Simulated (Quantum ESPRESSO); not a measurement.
# Angle-resolved view of the (100) face of fcc Ca (6-atom slab), part 3 of 6

Wanted: the bands by layer, the work function or ionisation potential, and valence spectra of the (100) face of fcc Ca (6-atom slab).

Quantum ESPRESSO 7.5; DFT, PBEsol, plane waves, ultrasoft GBRV pseudopotentials, scalar-relativistic.

So far. Step 2 (The crystal that the slab is cut from): The run ends at a pressure of -1.19 GPa.

### Step 4. Self-consistent run

The self-consistent run comes first.

scf.in

```
&control
  calculation = 'scf'
  prefix = 'pes'
  outdir = './tmp'
  pseudo_dir = './pp'
  tprnfor = .true.
/
&system
  ibrav = 0
  nat = 6
  ntyp = 1
  ecutwfc = 40.0
  ecutrho = 200.0
  occupations = 'smearing'
  nbnd = 45
  smearing = 'fd'
  degauss = 0.00367
/
&electrons
  conv_thr = 3.6e-08
  mixing_beta = 0.3
  electron_maxstep = 120
  mixing_mode = 'local-TF'
/
ATOMIC_SPECIES
Ca 40.0780 ca_pbesol_v1.uspp.F.UPF
CELL_PARAMETERS angstrom
 3.951595350 0.000000000 0.000000000
 -3.951595350 3.951595350 0.000000000
 0.000000000 0.000000000 29.970997420
ATOMIC_POSITIONS crystal
Ca 1.000000000 1.000000000 0.721123490
Ca 1.000000000 0.500000000 0.634804750
Ca 1.000000000 1.000000000 0.546615060
Ca 1.000000000 0.500000000 0.453384940
Ca 1.000000000 1.000000000 0.365195250
Ca 1.000000000 0.500000000 0.278876510
K_POINTS automatic
14 14 1 0 0 0
```

Run with:

```sh
$ OMP_NUM_THREADS=1 mpirun -n 4 pw.x -nk 4 -in scf.in > scf.out
```

The log of the run:

```text
[banner, memory and clock lines left out]
Program PWSCF v.7.5 starts

          URL

     Message from routine setup:
     using ibrav=0 with symmetry is DISCOURAGED, use correct ibrav instead

     G-vector sticks info

     bravais-lattice index     =            0
     lattice parameter (alat)  =       7.4674  a.u.
     unit-cell volume          =    3158.2225 (a.u.)^3
     number of atoms/cell      =            6
     number of atomic types    =            1
     number of electrons       =        60.00
     number of Kohn-Sham states=           45
     kinetic-energy cutoff     =      40.0000  Ry
     charge density cutoff     =     200.0000  Ry
     scf convergence threshold =      3.6E-08
     mixing beta               =       0.3000
     number of iterations used =            8  local-TF  mixing
     Exchange-correlation= SLA  PW   PSX  PSC
                           (   1   4  10   8   0   0   0)

     celldm(1)=   7.467433  celldm(2)=   0.000000  celldm(3)=   0.000000
     celldm(4)=   0.000000  celldm(5)=   0.000000  celldm(6)=   0.000000

     crystal axes: (cart. coord. in units of alat)
               a(1) = (   1.000000   0.000000   0.000000 )
               a(2) = (  -1.000000   1.000000   0.000000 )
               a(3) = (   0.000000   0.000000   7.584531 )

     reciprocal axes: (cart. coord. in units 2 pi/alat)
               b(1) = (  1.000000  1.000000 -0.000000 )
               b(2) = (  0.000000  1.000000  0.000000 )
               b(3) = (  0.000000 -0.000000  0.131847 )

     PseudoPot. # 1 for Ca read from file:
     ./pp/ca_pbesol_v1.uspp.F.UPF
     Pseudo is Ultrasoft + core correction, Zval = 10.0
     Generated by new atomic code, or converted to UPF format
     Using radial grid of  845 points,  6 beta functions with:
                l(1) =   0
                l(2) =   0
                l(3) =   1
                l(4) =   1
                l(5) =   2
                l(6) =   2
     Q(r) pseudized with  8 coefficients,  rinner =    1.500   1.500   1.500
                                                       1.500   1.500

     atomic species   valence    mass     pseudopotential
     Ca               10.00    40.07800     Ca( 1.00)

     16 Sym. Ops., with inversion, found ( 8 have fractional translation)

   Cartesian axes

     site n.     atom                  positions (alat units)
         1        Ca     tau(   1) = (   0.0000000   1.0000000   5.4693835  )
         2        Ca     tau(   2) = (   0.5000000   0.5000000   4.8146963  )
         3        Ca     tau(   3) = (   0.0000000   1.0000000   4.1458189  )
         4        Ca     tau(   4) = (   0.5000000   0.5000000   3.4387121  )
         5        Ca     tau(   5) = (   0.0000000   1.0000000   2.7698347  )
         6        Ca     tau(   6) = (   0.5000000   0.5000000   2.1151475  )

     number of k points=    36  Fermi-Dirac smearing, width (Ry)=  0.0037
                       cart. coord. in units 2pi/alat
        k(    1) = (   0.0000000   0.0000000   0.0000000), wk =   0.0102041
        k(    2) = (   0.0000000   0.0714286   0.0000000), wk =   0.0408163
        k(    3) = (   0.0000000   0.1428571   0.0000000), wk =   0.0408163
        k(    4) = (   0.0000000   0.2142857   0.0000000), wk =   0.0408163
        k(    5) = (   0.0000000   0.2857143   0.0000000), wk =   0.0408163
        k(    6) = (   0.0000000   0.3571429   0.0000000), wk =   0.0408163
        k(    7) = (   0.0000000   0.4285714   0.0000000), wk =   0.0408163
        k(    8) = (   0.0000000  -0.5000000   0.0000000), wk =   0.0204082
        k(    9) = (   0.0714286   0.0714286   0.0000000), wk =   0.0408163
        k(   10) = (   0.0714286   0.1428571   0.0000000), wk =   0.0816327
        k(   11) = (   0.0714286   0.2142857   0.0000000), wk =   0.0816327
        k(   12) = (   0.0714286   0.2857143   0.0000000), wk =   0.0816327
        k(   13) = (   0.0714286   0.3571429   0.0000000), wk =   0.0816327
        k(   14) = (   0.0714286   0.4285714   0.0000000), wk =   0.0816327
        k(   15) = (   0.0714286   0.5000000   0.0000000), wk =   0.0408163
        k(   16) = (   0.1428571   0.1428571   0.0000000), wk =   0.0408163
[...]
k(   29) = (   0.2857143   0.4285714   0.0000000), wk =   0.0816327
        k(   30) = (   0.2857143   0.5000000   0.0000000), wk =   0.0408163
        k(   31) = (   0.3571429   0.3571429   0.0000000), wk =   0.0408163
        k(   32) = (   0.3571429   0.4285714   0.0000000), wk =   0.0816327
        k(   33) = (   0.3571429   0.5000000   0.0000000), wk =   0.0408163
        k(   34) = (   0.4285714   0.4285714   0.0000000), wk =   0.0408163
        k(   35) = (   0.4285714   0.5000000   0.0000000), wk =   0.0408163
        k(   36) = (  -0.5000000  -0.5000000   0.0000000), wk =   0.0102041

     Dense  grid:   150803 G-vectors     FFT dimensions: (  36,  48, 256)

     Smooth grid:   107809 G-vectors     FFT dimensions: (  32,  48, 240)

     Initial potential from superposition of free atoms

     starting charge      59.9689, renormalised to      60.0000

     negative rho (up, down):  2.164E-05 0.000E+00
     Starting wfcs are   60 randomized atomic wfcs

     per-process dynamical memory:   192.3 Mb

     Self-consistent Calculation

     iteration #  1     ecut=    40.00 Ry     beta= 0.30
     Davidson diagonalization with overlap
     ethr =  1.00E-02,  avg # of iterations =  3.4

     total energy              =    -449.01351391 Ry
     estimated scf accuracy    <       0.71981503 Ry

     iteration #  2     ecut=    40.00 Ry     beta= 0.30
     Davidson diagonalization with overlap
     ethr =  1.20E-03,  avg # of iterations =  2.8

     total energy              =    -448.95560873 Ry
     estimated scf accuracy    <       0.56663926 Ry

     iteration #  3     ecut=    40.00 Ry     beta= 0.30
     Davidson diagonalization with overlap
     ethr =  9.44E-04,  avg # of iterations =  3.8

     total energy              =    -448.99639069 Ry
     estimated scf accuracy    <       0.03393576 Ry

     iteration #  4     ecut=    40.00 Ry     beta= 0.30
     Davidson diagonalization with overlap
     ethr =  5.66E-05,  avg # of iterations = 10.6

     total energy              =    -448.99629426 Ry
     estimated scf accuracy    <       0.02894809 Ry

     iteration #  5     ecut=    40.00 Ry     beta= 0.30
     Davidson diagonalization with overlap
     ethr =  4.82E-05,  avg # of iterations =  1.1

     total energy              =    -448.99397956 Ry
     estimated scf accuracy    <       0.02167029 Ry

     iteration #  6     ecut=    40.00 Ry     beta= 0.30
[...]
Davidson diagonalization with overlap
     c_bands:  1 eigenvalues not converged
     ethr =  2.95E-07,  avg # of iterations =  5.1

     negative rho (up, down):  2.039E-04 0.000E+00

     total energy              =    -448.99412572 Ry
     estimated scf accuracy    <       0.00011499 Ry

     iteration # 14     ecut=    40.00 Ry     beta= 0.30
     Davidson diagonalization with overlap
     ethr =  1.92E-07,  avg # of iterations =  2.5

     negative rho (up, down):  4.726E-06 0.000E+00

     total energy              =    -448.99413294 Ry
     estimated scf accuracy    <       0.00002219 Ry

     iteration # 15     ecut=    40.00 Ry     beta= 0.30
     Davidson diagonalization with overlap
     ethr =  3.70E-08,  avg # of iterations =  2.5

     negative rho (up, down):  4.075E-05 0.000E+00

     total energy              =    -448.99413506 Ry
     estimated scf accuracy    <       0.00005134 Ry

     iteration # 16     ecut=    40.00 Ry     beta= 0.30
     Davidson diagonalization with overlap
     ethr =  3.70E-08,  avg # of iterations =  1.5

     negative rho (up, down):  3.780E-05 0.000E+00

     total energy              =    -448.99413846 Ry
     estimated scf accuracy    <       0.00000048 Ry

     iteration # 17     ecut=    40.00 Ry     beta= 0.30
     Davidson diagonalization with overlap
     ethr =  8.03E-10,  avg # of iterations =  4.5

     negative rho (up, down):  2.160E-05 0.000E+00

     End of self-consistent calculation

          k = 0.0000 0.0000 0.0000 ( 13539 PWs)   bands (ev):

   -40.9393 -40.9393 -40.3947 -40.3869 -40.2225 -40.2225 -22.0376 -22.0376
   -21.9336 -21.9336 -21.9336 -21.9336 -21.4894 -21.4342 -21.4335 -21.4335
   -21.4108 -21.4108 -21.2930 -21.2896 -21.2542 -21.2542 -21.2540 -21.2540
    -2.4436  -2.1174  -1.5072  -0.7564   0.0909   0.7757   1.9988   2.0149
     2.0382   2.1031   2.4455   2.8697   2.8697   3.4274   3.4785   3.7496
     3.7506   3.8007   3.8007   3.8031   3.9178

          k = 0.0000 0.0714 0.0000 ( 13559 PWs)   bands (ev):

   -40.9391 -40.9391 -40.3944 -40.3868 -40.2223 -40.2223 -22.0372 -22.0372
   -21.9369 -21.9369 -21.9334 -21.9334 -21.4886 -21.4424 -21.4328 -21.4287
   -21.4146 -21.4108 -21.2923 -21.2896 -21.2572 -21.2572 -21.2541 -21.2539
    -2.3870  -2.0622  -1.4546  -0.7063   0.1377   0.8211   1.9965   2.0377
     2.0648   2.1010   2.4364   2.8393   2.8560   3.3890   3.4303   3.6829
     3.7078   3.7652   3.8034   3.8591   3.9065

          k = 0.0000 0.1429 0.0000 ( 13555 PWs)   bands (ev):

   -40.9386 -40.9386 -40.3936 -40.3865 -40.2218 -40.2218 -22.0364 -22.0364
   -21.9460 -21.9460 -21.9326 -21.9326 -21.4864 -21.4542 -21.4310 -21.4266
   -21.4248 -21.4106 -21.2908 -21.2895 -21.2661 -21.2655 -21.2535 -21.2534
    -2.2190  -1.8986  -1.2992  -0.5589   0.2745   0.9535   1.9599   2.0538
     2.1163   2.1475   2.3887   2.7557   2.8184   3.2615   3.3527   3.5602
     3.6073   3.7728   3.8035   3.8060   3.9927

          k = 0.0000 0.2143 0.0000 ( 13555 PWs)   bands (ev):

   -40.9378 -40.9378 -40.3923 -40.3861 -40.2210 -40.2210 -22.0351 -22.0351
[...]
3.5016   3.7270   3.7930   3.8207   3.9071

          k = 0.0000 0.2857 0.0000 ( 13517 PWs)   bands (ev):

[...]
3.4176   3.7200   3.7464   3.7534   3.8582

          k = 0.0000 0.3571 0.0000 ( 13497 PWs)   bands (ev):

[...]
3.4086   3.6676   3.6689   3.7233   3.7723

          k = 0.0000 0.4286 0.0000 ( 13487 PWs)   bands (ev):

[...]
3.4672   3.6036   3.6037   3.6067   3.7177

          k = 0.0000-0.5000 0.0000 ( 13492 PWs)   bands (ev):

[...]
3.4582   3.4583   3.5795   3.5796   3.6868

          k = 0.0714 0.0714 0.0000 ( 13569 PWs)   bands (ev):

[...]
3.6666   3.7806   3.7807   3.8116   4.1374

          k = 0.0714 0.1429 0.0000 ( 13564 PWs)   bands (ev):

[...]
3.5685   3.7006   3.7948   3.8086   3.8819

          k = 0.0714 0.2143 0.0000 ( 13562 PWs)   bands (ev):

[...]
3.4658   3.6404   3.7822   3.7900   3.8716

          k = 0.0714 0.2857 0.0000 ( 13510 PWs)   bands (ev):

[...]
3.3774   3.6145   3.7337   3.7466   3.8171

          k = 0.0714 0.3571 0.0000 ( 13494 PWs)   bands (ev):

[...]
3.3453   3.5849   3.6749   3.6924   3.7376

          k = 0.0714 0.4286 0.0000 ( 13460 PWs)   bands (ev):

[...]
3.4027   3.5109   3.5589   3.6025   3.6361

          k = 0.0714 0.5000 0.0000 ( 13414 PWs)   bands (ev):

[...]
3.4013   3.4014   3.5274   3.5275   3.6344

          k = 0.1429 0.1429 0.0000 ( 13555 PWs)   bands (ev):

[...]
3.4796   3.5743   3.7619   3.7747   3.8495

          k = 0.1429 0.2143 0.0000 ( 13525 PWs)   bands (ev):

[...]
k = 0.2857 0.3571 0.0000 ( 13483 PWs)   bands (ev):

[...]
k = 0.2857 0.4286 0.0000 ( 13469 PWs)   bands (ev):

[...]
2.9021   2.9116   3.2820   3.2839   3.9235

          k = 0.2857 0.5000 0.0000 ( 13436 PWs)   bands (ev):

[...]
2.9097   2.9098   3.2779   3.2779   3.9109

          k = 0.3571 0.3571 0.0000 ( 13442 PWs)   bands (ev):

[...]
2.9399   2.9715   3.2773   3.2773   3.9909

          k = 0.3571 0.4286 0.0000 ( 13434 PWs)   bands (ev):

[...]
2.9665   2.9702   3.2974   3.2980   4.0054

          k = 0.3571 0.5000 0.0000 ( 13434 PWs)   bands (ev):

[...]
3.0210   3.0211   3.2983   3.2983   3.9863

          k = 0.4286 0.4286 0.0000 ( 13448 PWs)   bands (ev):

[...]
3.1183   3.1258   3.3337   3.3339   3.9997

          k = 0.4286 0.5000 0.0000 ( 13420 PWs)   bands (ev):

[...]
-21.4398 -21.4398 -21.3113 -21.3113 -21.3084 -21.3084 -21.2881 -21.2881
     0.9946   0.9946   1.2248   1.2248   1.5606   1.5606   1.9693   1.9693
     2.0298   2.0298   2.0833   2.0833   2.1955   2.1955   2.3405   2.3405
     3.2295   3.2295   3.3421   3.3421   3.9616

          k =-0.5000-0.5000 0.0000 ( 13404 PWs)   bands (ev):

   -40.9316 -40.9316 -40.3827 -40.3827 -40.2147 -40.2147 -22.0235 -22.0235
   -21.9913 -21.9913 -21.9913 -21.9913 -21.5008 -21.5008 -21.4659 -21.4659
   -21.4402 -21.4402 -21.3117 -21.3117 -21.3109 -21.3109 -21.2881 -21.2881
     1.0691   1.0691   1.3017   1.3017   1.6208   1.6208   1.9891   1.9891
     1.9898   1.9898   2.0975   2.0975   2.1435   2.1435   2.2916   2.2916
     3.3637   3.3637   3.3643   3.3643   3.9003

     the Fermi energy is     1.4820 ev

!    total energy              =    -448.99413865 Ry
     estimated scf accuracy    <       0.00000002 Ry
     smearing contrib. (-TS)   =      -0.00505598 Ry
     internal energy E=F+TS    =    -448.98908267 Ry

     The total energy is F=E-TS. E is the sum of the following terms:
     one-electron contribution =   -1937.51632376 Ry
     hartree contribution      =     962.61307560 Ry
     xc contribution           =     -69.73789224 Ry
     ewald contribution        =     595.65205773 Ry

     convergence has been achieved in  17 iterations

     negative rho (up, down):  2.160E-05 0.000E+00

     Forces acting on atoms (cartesian axes, Ry/au):

     atom    1 type  1   force =     0.00000000    0.00000000   -0.00011875
     atom    2 type  1   force =     0.00000000   -0.00000000    0.00013855
     atom    3 type  1   force =     0.00000000    0.00000000   -0.00510751
     atom    4 type  1   force =     0.00000000    0.00000000    0.00510751
     atom    5 type  1   force =     0.00000000    0.00000000   -0.00013855
     atom    6 type  1   force =     0.00000000    0.00000000    0.00011875

     Total force =     0.007228     Total SCF correction =     0.000368

     XML data file, charge density, pseudopotentials, collected wavefunctions

                                        0.00s GPU  (     841 calls)
```

Wall time 4 min (4 MPI ranks of Arm Neoverse V1, shared host); 16 min of CPU time.

This step gave:

* free energy: -6108.8765 eV
* Fermi energy: 1.482 eV

### Step 5. Planar potential and vacuum level

pp.x writes the bare plus Hartree potential and average.x takes its planar mean, whose flat part in the vacuum is the vacuum level.

pp.in

```
&inputpp
  prefix = 'pes'
  outdir = './tmp'
  filplot = 'v.dat'
  plot_num = 11
/
```

average.in

```
1
v.dat
1.0
400
3
3.779
```

Run with:

```sh
$ OMP_NUM_THREADS=1 pp.x -in pp.in > pp.out
$ OMP_NUM_THREADS=1 average.x < average.in > average.out
```

The log of the run:

```text
[banner, memory and clock lines left out]
Program POST-PROC v.7.5 starts

          URL

     ./tmp/pes.save/

     IMPORTANT: XC functional enforced from input :
     Exchange-correlation= PBESOL
                           (   1   4  10   8   0   0   0)
     Any further DFT definition will be discarded
     Please, verify this is what you really want

     G-vector sticks info

     negative rho (up, down):  2.160E-05 0.000E+00

     Calling punch_plot, plot_num =  11
     Writing data to file  v.dat
     Message from routine chdens:
     namelist plot not found or invalid, exiting
```

Wall time 2.3 s (1 MPI rank).

Numbers from this step:

```yaml
work_function_upper_face: 2.788 eV
work_function_lower_face: 2.788 eV
```

The planar mean, electrostatic potential oscillates, so the rows of the table below give means over windows of 2.66 Å about each position, cut where the curve ends. Its maxima inside the range that stand out by 2 % of the span (Å: eV): 9.7: 0.337, 12.3: 0.420, 15.0: 0.839, 17.7: 0.420, 20.3: 0.337. Its minima: 8.3: -9.36, 10.9: -8.96, 13.6: -9.08, 16.4: -9.08, 19.0: -8.96, 21.7: -9.36.

From the Fermi level. Planar mean, electrostatic potential against z; means over each step:

z (Å), planar mean, electrostatic potential (eV) and a bar from the least value:
```
     1.33       2.79 ##############################
     3.99       2.77 ##############################
     6.65       0.78 #####################
     9.31      -3.72 
    11.97      -3.43 #
    14.63      -2.94 ####
    17.29      -3.46 #
    19.95      -3.59 #
    22.61      -2.17 #######
    25.27       2.72 ##############################
    27.93       2.79 ##############################
```

(Continued in part 4 of 6.)

[Logs are printed without paths, hosts, clocks, repeated set-up lines and the standing remarks that a program may print on its own settings, such as how far it seeks lower states.]

[Hosts, paths, dates, database ids (printed as entryN), source tags and the programs' standing remarks are cut or masked in the printed files.]

[Maps of the electrostatic potential energy from the unnamed code leave out the sawtooth potential of an applied field or a dipole correction, so their vacuum need not be flat; work functions include it.]
